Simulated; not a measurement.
## Bi2Te2Pb2S3 (P-3m1): G0W0 levels on several kinds of atomic data

Aim: G0W0 levels of Bi2Te2Pb2S3 (P-3m1) at Γ with PAW set soft_1, hard PAW and norm-conserving data.

Program: an electronic-structure code. Level of theory: G0W0 on PBE, plane waves, several kinds of atomic data. Results are calculated unless marked as measured.

### Step 1. The starting structure

The structure is trigonal, space group P-3m1 (No. 164). The conventional cell has a = 4.258 Å, b = 4.258 Å, c = 16.943 Å, α = 90.00°, β = 90.00°, γ = 120.00°. Nearest to Bi lie 3 S at 3.02 Å and 3 Te at 3.04 Å. Nearest to Te lie 3 Bi at 3.04 Å. Nearest to Pb lie 6 S at 2.99 to 3.00 Å. Nearest to S lie 3 Pb at 2.99 Å and 3 Bi at 3.02 Å. Nearest to S lie 6 Pb at 3.00 Å. Farther neighbours and most contacts between anions are not listed.

The cell and positions come from the Crystallography Open Database and are kept as given unless a step says otherwise. Spin-orbit coupling is left out unless a step names it.

### Step 2. PAW set soft_1 data

Now the one-shot GW correction: screening in the RPA, then the self-energy of the levels asked for. This step takes PAW set soft_1 files.

This step: G0W0 on PBE, plane waves, PAW; PAW set soft_1.

input.yaml

```yaml
crystal:
  lattice:
    - [4.25788, 0.0, 0.0]
    - [-2.12894, 3.6874322463, 0.0]
    - [0.0, 0.0, 16.9431]
  atoms:
    - { symbol: Bi, position: [0.0, 0.0, 0.19477] }
    - { symbol: Bi, position: [0.0, 0.0, 0.80523] }
    - { symbol: Te, position: [0.3333333333, 0.6666666667, 0.9106] }
    - { symbol: Te, position: [0.6666666667, 0.3333333333, 0.0894] }
    - { symbol: Pb, position: [0.3333333333, 0.6666666667, 0.60123] }
    - { symbol: Pb, position: [0.6666666667, 0.3333333333, 0.39877] }
    - { symbol: S, position: [0.3333333333, 0.6666666667, 0.29817] }
    - { symbol: S, position: [0.6666666667, 0.3333333333, 0.70183] }
    - { symbol: S, position: [0.0, 0.0, 0.5] }
kpoints:
  mp_grid: { grid: [3, 3, 1] }
hamiltonian:
  xc: pbe
  pseudopotentials: { kind: paw, paw: { folder: soft_1 } }
scf:
  occupations: { method: fixed }
gw:
  n_empty_bands: 1000
  ecut_chi: 140.0
  qp_bands: [v6, c3]
  qp_kpoints: [[0, 0, 0]]
  screening: { model: contour_deformation }
```

The run is started by

```
> dft run input.yaml --threads 4 --pin off --max-ram 138240MiB --backend cuda --events-out ev --progress --plain --runs-dir out --devices 1 --max-vram 26GiB
```

Numbers of over 12 decimals in the logs are rounded to 6 here.

Output:

```text
GPUs: using 1 of 1 available (devices: 1).
Engine: dft, x86_64-unknown-linux-gnu
Pseudopotentials: kind: paw
Pseudopotential: Bi, paw, valence charge 15, recommended cutoff 420 eV (normal), soft_1/Bi.paw
Pseudopotential: Te, paw, valence charge 16, recommended cutoff 420 eV (normal), soft_1/Te.paw
Pseudopotential: Pb, paw, valence charge 14, recommended cutoff 420 eV (normal), soft_1/Pb.paw
Pseudopotential: S, paw, valence charge 6, recommended cutoff 420 eV (normal), soft_1/S.paw
Functional definition: PBE
  parameter kappa = 0.804
  parameter beta = 0.066725
  exchange = pbe_x(kappa = kappa, mu = beta*pi^2/3)
  correlation = pbe_c(beta = beta)
device memory: the entry about to start is reckoned to put 4.3 GiB on a device that reports 57.6 GiB free (of which the cap on the GPU budget leaves the run 26.0 GiB)
GPU FFT provider: cuFFT
GPU libraries: cuBLAS 13.8.2, cuFFT 12.4.0, cuSOLVER 12.3.4
Crystal: 9 atoms, lattice volume = 266.018 Å³
Basis set: ecut = 420 eV, 5175 PW (Γ)
Bands: 65, of which v1, the nominal top of the filled ones, is band 54 counted from 1 (53 counted from 0)
Symmetry: 12 space group operations
Space group: P-3m1 (ITA 164), of the structure as read, at distance tolerance 6.4e-5 Å
k-points: 3 of 9
Non-local potential: Bi, projectors of the file, l = 0: 2, l = 1: 2, l = 2: 2, l = 3: 1
Non-local potential: Te, projectors of the file, l = 0: 2, l = 1: 2, l = 2: 2, l = 3: 1
Non-local potential: Pb, projectors of the file, l = 0: 2, l = 1: 2, l = 2: 2, l = 3: 1
Non-local potential: S, projectors of the file, l = 0: 2, l = 1: 2, l = 2: 1
PAW form: soft (Blöchl's): semilocal exchange-correlation on the pseudo side does not see the compensation charge
PAW one-centre angular grid: Bi, 590 points (default); XC on 64 Gauss nodes
PAW one-centre angular grid: Te, 590 points (default); XC on 64 Gauss nodes
PAW one-centre angular grid: Pb, 590 points (default); XC on 64 Gauss nodes
PAW one-centre angular grid: S, 110 points (default); XC on 64 Gauss nodes
Initial density: superposition of atomic densities (chi_scale 0.1, normalization cell, long waves of neutral atoms (reshape's long-wave potential 3.62 eV rms, cloud 2.94 Å wide))
Initial wavefunctions: pseudopotential atomic-orbital guess
GPU buffer pool allocated for 108000 grid points (all kernels)
GPU transforms: local potential and band sums: pruned to the plane-wave sphere, on 30×30×120
Functional: x = pbe(κ = 0.804, μ = 0.219515), c = pbe(β = 0.066725)
SCF iter   1: F=—  HF=-65287.041176 eV  |F-HF|=—  |Δ(HF+E_count)|=         —  Δρ=2.49e-2  dr2=5.69e0  ethr=3.10e-3  ⟨swp⟩=5.0  Hψ=666  notcnv=0  defer=19
preconditioner: auto → Resta (q_TF=auto, 2.348 Å⁻¹)  ε∞=3.8  [insulator: Δε(μ)=0.687 eV  Ē_g=11.300 eV  n_scr=66 (ndim 8)  ℏωp=18.8 eV  f_vac=0.003  ε∞_Penn≈3.8]
SCF iter   2: F=—  HF=-65286.120482 eV  |F-HF|=—  |Δ(HF+E_count)|=   9.21e-1  Δρ=1.23e-2  dr2=2.07e0  ethr=3.10e-3  ⟨swp⟩=2.7  Hψ=285  notcnv=0  defer=26
SCF iter   3: F=—  HF=-65286.011146 eV  |F-HF|=—  |Δ(HF+E_count)|=   1.09e-1  Δρ=8.75e-3  dr2=1.22e0  ethr=1.92e-3  ⟨swp⟩=2.7  Hψ=253  notcnv=0  defer=27
SCF iter   4: F=—  HF=-65285.923328 eV  |F-HF|=—  |Δ(HF+E_count)|=   8.78e-2  Δρ=3.71e-3  dr2=4.92e-2  ethr=1.13e-3  ⟨swp⟩=2.0  Hψ=194  notcnv=0  defer=27
SCF iter   5: F=—  HF=-65285.929370 eV  |F-HF|=—  |Δ(HF+E_count)|=   6.04e-3  Δρ=9.15e-4  dr2=7.43e-3  ethr=4.55e-5  ⟨swp⟩=3.0  Hψ=281  notcnv=0  defer=27
SCF iter   6: F=—  HF=-65285.929432 eV  |F-HF|=—  |Δ(HF+E_count)|=   6.16e-5  Δρ=3.53e-4  dr2=3.74e-4  ethr=6.88e-6  ⟨swp⟩=2.0  Hψ=229  notcnv=0  defer=27
SCF iter   7: F=—  HF=-65285.929868 eV  |F-HF|=—  |Δ(HF+E_count)|=   4.36e-4  Δρ=1.39e-4  dr2=8.58e-5  ethr=3.47e-7  ⟨swp⟩=2.0  Hψ=320  notcnv=0  defer=27
SCF iter   8: F=—  HF=-65285.929956 eV  |F-HF|=—  |Δ(HF+E_count)|=   8.81e-5  Δρ=4.53e-5  dr2=1.39e-5  ethr=7.95e-8  ⟨swp⟩=2.0  Hψ=259  notcnv=0  defer=17
SCF iter   9: F=—  HF=-65285.929967 eV  |F-HF|=—  |Δ(HF+E_count)|=   1.12e-5  Δρ=1.24e-5  dr2=6.04e-7  ethr=1.29e-8  ⟨swp⟩=2.0  Hψ=255  notcnv=0  defer=20
SCF iter  10: F=-65285.929969 eV  HF=-65285.929968 eV  |F-HF|=3.85e-8  |Δ(HF+E_count)|=   1.04e-6  Δρ=3.19e-6  dr2=4.57e-8  ethr=9.26e-11  ⟨swp⟩=13.0  Hψ=898  notcnv=0
SCF 1 converged in 10 iterations: F = -65285.929969 eV  dr2 = 4.57e-8
[...]
device memory: the entry about to start is reckoned to put 5.4 GiB (of the 5.4 GiB reckoned in all, the device holds 0.1 GiB already) on a device that reports 57.5 GiB free (of which the cap on the GPU budget leaves the run 25.9 GiB)
NSCF: frozen V_eff on 3 k-points
[...]
device memory: the entry about to start is reckoned to put 8.6 GiB on a device that reports 57.7 GiB free (of which the cap on the GPU budget leaves the run 26.0 GiB)
NSCF: frozen V_eff on 3 k-points
G₀W₀ screening: q 1/3
[... further progress lines ...]
device memory: the entry about to start is reckoned to put 1.3 GiB on a device that reports 57.7 GiB free (of which the cap on the GPU budget leaves the run 26.0 GiB)
NSCF: frozen V_eff on 1 k-points
device memory: the entry about to start is reckoned to put 1.3 GiB on a device that reports 57.8 GiB free (of which the cap on the GPU budget leaves the run 26.0 GiB)
NSCF: frozen V_eff on 1 k-points
device memory: the entry about to start is reckoned to put 1.3 GiB on a device that reports 59.7 GiB free (of which the cap on the GPU budget leaves the run 26.0 GiB)
NSCF: frozen V_eff on 1 k-points
device memory: the entry about to start is reckoned to put 1.3 GiB on a device that reports 59.7 GiB free (of which the cap on the GPU budget leaves the run 26.0 GiB)
NSCF: frozen V_eff on 1 k-points
SCF converged after 10 iterations
Free energy (F): -65285.929969 eV
Harris-Foulkes:  -65285.929968 eV  (|F-HF|=3.85e-8)
Internal energy: -65285.929969 eV  (E = F + TS)
E sigma→0 (E₀):  -65285.929969 eV
Fermi energy:    8.357723 eV
--- Per-component energies (eV) ---
  E_band       = -879.743948
  E_kinetic    = 1745.115743
  E_local      = -8979.214103  (includes V_loc(G=0)·N_el)
  E_nonlocal   = 1662.288652
  E_hartree    = 3808.208077
  E_xc         = -1228.629472
  E_vxc        = -991.649033  (∫ρ·V_xc dr)
  E_paw        = -53270.528865  (= ΣΔE_a)
  E_vpaw       = -1932.700309  (= ΣTr[D̂ρ^β])
  E_aug_tail   = 0.000576  (compensation charges beyond the density's cutoff)
  E_ewald      = -9023.170577
  E_smearing   = -0.000000  (= −TS)
  E_closure    = 0.000000  (closes the sum)
  Σ components = -65285.929969   (vs F -65285.929969, Δ=0.00e0)
--- Band table (eV) ---
  k-point 0: bands = [... 50 lower, 7.4914, 7.5658, 7.5658, 8.3577, 8.7431, 9.6607, 9.8466, 9.8466, ... 7 higher]
  k-point 1: bands = [... 50 lower, 6.9070, 7.1316, 7.3593, 7.8202, 9.5406, 10.0143, 10.4622, 10.9065, ... 7 higher]
  k-point 2: bands = [... 50 lower, 6.5695, 7.5426, 7.5524, 7.5524, 10.0420, 10.0420, 10.3760, 11.6057, ... 7 higher]
--- G₀W₀: contour deformation, 8 samples at zero and on the imaginary axis and 1 off it, 9 q-points, 1000 empty bands' worth ---
  eigenvalues of the whole cell's RPA ε∞ on this k-mesh (on a slab, of 1 + 4πα/V) = 25.0344, 25.0344, 63.1930; static W/v taken at q = 0 is 0.030604
  `?` marks the rows in doubt; gw_qp.tsv's column doubts and the gw_qp event give each row's grounds
    ik  band        ε_KS         Σx   Σc(E_QP)       V_xc       Z   E_QP_lin       E_QP  E_QP is
     0    49      7.3797   -15.9409     1.5423   -13.9395  0.7103     6.9126     6.9207  root ?
     0    50      7.3797   -15.9409     1.5423   -13.9395  0.7103     6.9126     6.9207  root ?
     0    51      7.4914   -16.1525     1.0716   -14.7480  0.7162     7.1346     7.1586  root
     0    52      7.5658   -15.9686     1.4255   -14.0856  0.7161     7.1005     7.1084  root ?
     0    53      7.5658   -15.9686     1.4255   -14.0856  0.7161     7.1005     7.1084  root ?
     0    54      8.3577   -16.1191     0.7470   -15.0328  0.7245     7.9920     8.0185  root ?
     0    55      8.7431    -8.5318    -3.5231   -11.9147  0.7463     8.6042     8.6030  root
     0    56      9.6607    -9.7555    -3.5545   -13.1930  0.7311     9.5446     9.5437  root
     0    57      9.8466    -9.3045    -3.5961   -12.8349  0.7354     9.7813     9.7809  root
```

Run time: 14 s. Hardware: 1 × NVIDIA H100 80GB HBM3 (shared by 3 runs) with 4 threads of AMD EPYC 7R13 (Zen 3), shared host; peak memory 1.9 GiB; 22 s of CPU time.

Numbers from this step:

```yaml
bands_summed: 1054
rpa_eps_infinity_on_this_mesh_eigenvalues: 25.03, 25.03, 63.19
plane_waves_in_the_screening_matrix: 951
q_points_in_the_mesh: 9
least_direct_g0w0_gap_on_the_computed_points: 0.5844 eV
```

### Step 3. Hard PAW data

This step: G0W0 on PBE, plane waves, PAW.

Changes to input.yaml since step 2:

```diff
@@ -19,3 +19,3 @@
   xc: pbe
-  pseudopotentials: { kind: paw, paw: { folder: soft_1 } }
+  pseudopotentials: { kind: paw, source: dft }
 scf:
```

Output:

```text
GPUs: using 1 of 1 available (devices: 1).
[...]
GPU FFT provider: cuFFT
GPU libraries: cuBLAS 13.8.2, cuFFT 12.4.0, cuSOLVER 12.3.4
Crystal: 9 atoms, lattice volume = 266.018 Å³
Basis set: ecut = 640 eV, 9759 PW (Γ)
Bands: 84, of which v1, the nominal top of the filled ones, is band 70 counted from 1 (69 counted from 0)
[... 1 set-up line left out ...]
[...]
k-points: 3 of 9
[...]
GPU buffer pool allocated for 256000 grid points (all kernels)
[...]
SCF iter   1: F=—  HF=-79408.945553 eV  |F-HF|=—  |Δ(HF+E_count)|=         —  Δρ=2.83e-2  dr2=7.88e0  ethr=3.10e-3  ⟨swp⟩=5.7  Hψ=775  notcnv=0  defer=31
[...]
SCF iter  11: F=-79407.441628 eV  HF=-79407.441628 eV  |F-HF|=1.06e-8  |Δ(HF+E_count)|=   2.39e-7  Δρ=1.51e-6  dr2=1.10e-8  ethr=7.14e-11  ⟨swp⟩=16.0  Hψ=1443  notcnv=0
SCF 1 converged in 11 iterations: F = -79407.441628 eV  dr2 = 1.10e-8
[...]
NSCF: frozen V_eff on 3 k-points
[...]
G₀W₀ screening: q 1/3
[... further progress lines ...]
[...]
SCF converged after 11 iterations
Free energy (F): -79407.441628 eV
[...]
Internal energy: -79407.441628 eV  (E = F + TS)
E sigma→0 (E₀):  -79407.441628 eV
Fermi energy:    9.364159 eV
[...]
--- Band table (eV) ---
  k-point 0: bands = [... 66 lower, 8.4971, 8.5704, 8.5704, 9.3642, 9.7478, 10.6661, 10.8528, 10.8528, ... 10 higher]
  k-point 1: bands = [... 66 lower, 7.9109, 8.1356, 8.3648, 8.8261, 10.5457, 11.0196, 11.4687, 11.9125, ... 10 higher]
  k-point 2: bands = [... 66 lower, 7.5746, 8.5475, 8.5572, 8.5572, 11.0477, 11.0477, 11.3821, 12.6110, ... 10 higher]
[...]
bands read: the sum over 1070 bands ends inside a degenerate multiplet in 1 slot, whose members it reads at an even weight; the widest, k=2: bands 1070 to 1071 (counted from 1) at 1/2 each
[...]
0    65      8.3843   -15.9362     1.5124   -13.9332  0.7101     7.8987     7.8937  root
     0    66      8.3843   -15.9362     1.5124   -13.9332  0.7101     7.8987     7.8937  root
     0    67      8.4971   -16.1448     1.0815   -14.7428  0.7160     8.1557     8.1767  root
     0    68      8.5704   -15.9635     1.3962   -14.0786  0.7159     8.0868     8.0817  root
     0    69      8.5704   -15.9635     1.3962   -14.0786  0.7159     8.0868     8.0817  root
     0    70      9.3642   -16.1106     0.7591   -15.0249  0.7243     9.0146     9.0376  root ?
     0    71      9.7478    -8.5357    -3.5311   -11.9162  0.7460     9.5986     9.5972  root
     0    72     10.6661    -9.7503    -3.5581   -13.1859  0.7310    10.5446    10.5436  root
     0    73     10.8528    -9.2984    -3.6161   -12.8277  0.7351    10.7667    10.7661  root
```

Run time: 16 s. Hardware: 1 × NVIDIA H100 80GB HBM3 (shared by 3 runs) with 4 threads; peak memory 2.5 GiB.

This step gave:

```
bands summed                                 : 1070
RPA ε∞ on this mesh (eigenvalues)            : 25.04, 25.04, 63.91
plane waves in the screening matrix          : 951
q-points in the mesh                         : 9
least direct G0W0 gap on the computed points : 0.5596 eV
```

### Step 4. Norm-conserving data

This step: G0W0 on PBE, plane waves, norm-conserving pseudopotentials.

Changes to input.yaml since step 3:

```diff
@@ -19,3 +19,3 @@
   xc: pbe
-  pseudopotentials: { kind: paw, source: dft }
+  pseudopotentials: { kind: nc }
 scf:
```

Output:

```text
GPUs: using 1 of 1 available (devices: 1).
[...]
GPU FFT provider: cuFFT
GPU libraries: cuBLAS 13.8.2, cuFFT 12.4.0, cuSOLVER 12.3.4
Crystal: 9 atoms, lattice volume = 266.018 Å³
Basis set: ecut = 1120 eV, 22767 PW (Γ)
Bands: 65, of which v1, the nominal top of the filled ones, is band 54 counted from 1 (53 counted from 0)
[... 1 set-up line left out ...]
[...]
k-points: 3 of 9
[...]
0    53      7.7316   -15.9551     1.4402   -14.0779  0.7149     7.2827     7.2945  root ?
     0    54      8.5264   -16.0868     0.7607   -15.0173  0.7233     8.1992     8.2177  root
     0    55      8.9008    -8.5442    -3.5113   -11.9281  0.7450     8.7745     8.7734  root
     0    56      9.8189    -9.7699    -3.5343   -13.2079  0.7301     9.7233     9.7227  root
     0    57     10.0058    -9.3077    -3.5862   -12.8428  0.7341     9.9550     9.9547  root
[key lines of the parts left out:]
SCF converged after 10 iterations
Free energy (F): -14859.635703 eV
Fermi energy:    8.526423 eV
```

Elapsed: 25 s, on 1 × NVIDIA H100 80GB HBM3 (shared by 3 runs) with 4 threads; peak memory 3.4 GiB.

This step gave:

```yaml
bands_summed: 1054
rpa_eps_infinity_on_this_mesh_eigenvalues: 25.25, 25.25, 67.41
plane_waves_in_the_screening_matrix: 951
least_direct_g0w0_gap_on_the_computed_points: 0.5556 eV
```

### Step 5. The levels at Γ

PBE levels at Γ, in eV from the top filled level at Γ, which need not be the valence top:

```tsv
band	PAW set soft_1	hard PAW	norm-conserving
v6	-0.978	-0.980	-0.981
v5	-0.978	-0.980	-0.981
v4	-0.866	-0.867	-0.871
v3	-0.792	-0.794	-0.795
v2	-0.792	-0.794	-0.795
v1	0.000	0.000	0.000
c1	0.385	0.384	0.374
c2	1.303	1.302	1.292
c3	1.489	1.489	1.479
```

G0W0 levels at Γ, in eV from the top filled level at Γ, which need not be the valence top:

```tsv
band	PAW set soft_1	hard PAW	norm-conserving
v6	-1.098	-1.144	-1.110
v5	-1.098	-1.144	-1.110
v4	-0.860	-0.861	-0.867
v3	-0.910	-0.956	-0.923
v2	-0.910	-0.956	-0.923
v1	0.000	0.000	0.000
c1	0.585	0.560	0.556
c2	1.525	1.506	1.505
c3	1.762	1.729	1.737
```

Times are wall times on 1 × NVIDIA H100 80GB HBM3 (shared by 3 runs) with 4 threads of AMD EPYC 7R13 (Zen 3), shared host, good to a factor of about two.

```tsv
data	cutoff (eV)	plane waves	electrons	time	host memory (GiB)
PAW set soft_1	420	5175	108.0	14 s	1.9
hard PAW	640	9759	140.0	16 s	2.5
norm-conserving	1120	22767	108.0	25 s	3.4
```

### Step 6. Results

| Quantity | Value |
| --- | --- |
| PAW set soft_1 | direct gap at Γ 0.58 eV (start 0.39 eV) |
| hard PAW | direct gap at Γ 0.56 eV (start 0.38 eV) |
| norm-conserving | direct gap at Γ 0.56 eV (start 0.37 eV) |
| settings | 3×3×1 mesh, 1000 empty bands, screening to 140 eV |

Against the hard PAW run, the direct G0W0 gap at Γ differs by +0.02 eV (PAW set soft_1) and −0.004 eV (norm-conserving), and the starting gap by +0.002 and −0.01 eV. The largest difference in any level is +0.05 eV, for v6 on PAW set soft_1 data. All runs share mesh, empty bands and screening cutoff, which are modest; harder data converge more slowly in bands, so part of the differences is basis error. Where an edge is built on 6p states of lead, bismuth or thallium, scalar-relativistic gaps usually stand too wide, by a few tenths to over one eV. The RPA ε∞ on this mesh reaches over 25; with a narrow direct gap a coarse mesh can overstate it, and the correction is then too small. The many-body steps are scalar-relativistic: spin-orbit coupling is not in them.

[Paths, hosts, dates, memory and timing lines, banners, echoed tables and standing remarks are left out of the program output.]

[Logs are printed without paths, hosts, clocks, repeated set-up lines and the standing remarks that a program may print on its own settings, such as how far it seeks lower states.]

[Runs of the session that timed out or met a known fault of the program may be left out.]

[Cells called generated may have been cut or substituted from an entry of the Crystallography Open Database or the Materials Project.]

[Hosts, paths, dates, database ids (printed as entryN), source tags and the programs' standing remarks are cut or masked in the printed files.]
